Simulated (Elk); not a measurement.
## How all numerical settings together moves the magnetism of CrIr3

Wanted: the cheapest choice of all numerical settings together that holds the magnetic results of CrIr3.

Program: Elk 11.2.3 (patched build). Level of theory: revPBE; all-electron APW+lo, Dirac cores, scalar-relativistic bands. Results are calculated unless marked as measured.

Report form: the programs' logs are mostly left out.

## Step 1: The structure

The structure is cubic, space group Pm-3m (No. 221). The conventional cell has a = 3.814 Å, b = 3.814 Å, c = 3.814 Å, α = 90.00°, β = 90.00°, γ = 90.00°. Nearest to Cr lie 12 Ir at 2.70 Å. Nearest to Ir lie 4 Cr at 2.70 Å and 8 Ir at 2.70 Å. Farther neighbours are not listed.

As a file:

```cif
data_structure
_symmetry_space_group_name_H-M 'P 1'
_symmetry_Int_Tables_number 1
_cell_length_a 3.8141
_cell_length_b 3.8141
_cell_length_c 3.8141
_cell_angle_alpha 90.000
_cell_angle_beta 90.000
_cell_angle_gamma 90.000
_cell_volume 55.49
loop_
_atom_site_label
_atom_site_type_symbol
_atom_site_fract_x
_atom_site_fract_y
_atom_site_fract_z
_atom_site_occupancy
Cr1 Cr 0.00000 0.00000 0.00000 1
Ir2 Ir 0.00000 0.50000 0.50000 1
Ir3 Ir 0.50000 0.50000 0.00000 1
Ir4 Ir 0.50000 0.00000 0.50000 1
```

The cell comes from a database of computed structures and need not be the stable phase.

## Step 2: Rung 1 (rgkmax 5, mesh 4×4×4), start ferro +

Several settings change at once from rung to rung, from a quick look to a careful run; the headings and inputs name them.

The last three numbers of an atom's line are a seed field in its sphere. It points against the wanted moment and shrinks by the factor reducebf each loop.

Contents of elk.in:

```
tasks
  0

xctype
  21

rgkmax
  5.0

nempty
  4

swidth
  0.003

reducebf
  0.5

epsengy
  1e-05

maxscl
  100

lmaxi
  3

nrmtscf
  2.0

lmaxapw
  6

lmaxo
  4

gmaxvr
  10.0

spinpol
  .true.

sppath
  './'

avec
  7.20767511283 0.00000000000 0.00000000000
  0.00000000000 7.20767511283 0.00000000000
  0.00000000000 0.00000000000 7.20767511283

atoms
  2
  'Cr.in'
  1
  0.0000000000 0.0000000000 0.0000000000   0.000000 0.000000 -0.187500
  'Ir.in'
  3
  0.0000000000 0.5000000000 0.5000000000   0.000000 0.000000 0.000000
  0.5000000000 0.5000000000 0.0000000000   0.000000 0.000000 0.000000
  0.5000000000 0.0000000000 0.5000000000   0.000000 0.000000 0.000000

ngridk
  4 4 4
```

On the command line:

```console
OMP_NUM_THREADS=2 elk
```

The job ended after 87 s (2 threads of Arm Neoverse V2, shared host; peak memory 0.32 GiB; 2.8 min of CPU time).

Spin moment in the muffin-tin sphere by atom:

| atom | spin moment in the muffin-tin sphere (μB) |
| --- | --- |
| Cr1 | 1.18 |
| Ir2 | -0.16 |
| Ir3 | -0.16 |
| Ir4 | -0.16 |

Numbers from this step:

```yaml
magnetization: 0.7334 μB
final_state: ferromagnetic
```

After 24 cycles the largest moment stands at 1.18 μB.

## Step 3: Rung 2 (rgkmax 6, mesh 4×4×4), start ferro +

elk.in: that of step 2 with these lines changed.

```diff
@@ -7,6 +7,6 @@
 rgkmax
-  5.0
+  6.0
 
 nempty
-  4
+  6
 
@@ -34,6 +34,6 @@
 lmaxo
-  4
+  6
 
 gmaxvr
-  10.0
+  12.0
```

On the command line:

```console
OMP_NUM_THREADS=2 elk
```

Run time: 2.5 min. Hardware: 2 threads; peak memory 0.37 GiB; 4.9 min of CPU time.

Spin moment in the muffin-tin sphere by atom:

| atom | spin moment in the muffin-tin sphere (μB) |
| --- | --- |
| Cr1 | 1.67 |
| Ir2 | -0.23 |
| Ir3 | -0.23 |
| Ir4 | -0.23 |

Numbers from this step:

```
magnetization : 0.9960 μB
final state   : ferromagnetic
```

The largest moment moves by +0.49 μB from rung 1, at 1.7 times its CPU time.

## Step 4: Rung 3 (rgkmax 7, mesh 6×6×6), start ferro +

elk.in: that of step 3 with these lines changed.

```diff
@@ -7,6 +7,6 @@
 rgkmax
-  6.0
+  7.0
 
 nempty
-  6
+  10
 
@@ -31,3 +31,3 @@
 lmaxapw
-  6
+  8
 
@@ -62,2 +62,2 @@
 ngridk
-  4 4 4
+  6 6 6
```

On the command line:

```console
OMP_NUM_THREADS=2 elk
```

Wall time 6.2 min (2 threads); peak memory 0.39 GiB; 12 min of CPU time.

This step gave:

| Item | Value |
| --- | --- |
| magnetization | 1.239 μB |
| final state | ferromagnetic |
| largest moment | 1.773 μB |

The largest moment moves by +0.11 μB from rung 2, at 2.5 times its CPU time.

## Step 5: Rung 4 (rgkmax 8, mesh 8×8×8), start ferro +

elk.in: that of step 4 with these lines changed.

```diff
@@ -7,6 +7,6 @@
 rgkmax
-  7.0
+  8.0
 
 nempty
-  10
+  16
 
@@ -31,9 +31,9 @@
 lmaxapw
+  10
+
+lmaxo
   8
 
-lmaxo
-  6
-
 gmaxvr
-  12.0
+  16.0
 
@@ -62,2 +62,2 @@
 ngridk
-  6 6 6
+  8 8 8
```

On the command line:

```console
OMP_NUM_THREADS=2 elk
```

The job ended after 21 min (2 threads; peak memory 0.53 GiB; 41 min of CPU time).

Numbers from this step:

* magnetization: 1.249 μB
* final state: ferromagnetic
* largest moment: 1.791 μB

The largest moment moves by +0.02 μB from rung 3, at 3.3 times its CPU time.

## Step 6: The rungs together

Ladder, by row:

| rung | rgkmax | mesh | empty states an atom | state from the first start | moment, first (μB) | CPU time (s) |
| --- | --- | --- | --- | --- | --- | --- |
| 1 | 5 | 4x4x4 | 4 | ferromagnetic | 1.179 | 167.9 |
| 2 | 6 | 4x4x4 | 6 | ferromagnetic | 1.667 | 292 |
| 3 | 7 | 6x6x6 | 10 | ferromagnetic | 1.773 | 738.3 |
| 4 | 8 | 8x8x8 | 16 | ferromagnetic | 1.791 | 2439 |

## Step 7: What came out

| Item | Value |
| --- | --- |
| range of the moment in the table, first start | 1.18 to 1.79 μB |
| range of CPU time | 2.8 min to 41 min |
| first rung from which all stay within 0.03 μB of the last | 3 |

**Reading.** From rung 3 on the result stays within 0.017 μB of the last rung, inside the margin of 0.03 μB set for it, at 30 % of the last rung's cost. Only the parallel start was run, so no other order was compared.

[Logs and program files are shortened in this print: banners, set-up blocks, solver, clock and traceback lines can be left out without a mark of their own.]

[Logs are printed without paths, hosts, clocks, repeated set-up lines and the standing remarks that a program may print on its own settings, such as how far it seeks lower states.]

[Hosts, paths, dates, database ids (printed as entryN), source tags and the programs' standing remarks are cut or masked in the printed files.]

[Where a cell is said to come from a database of computed structures, the database is the Materials Project.]
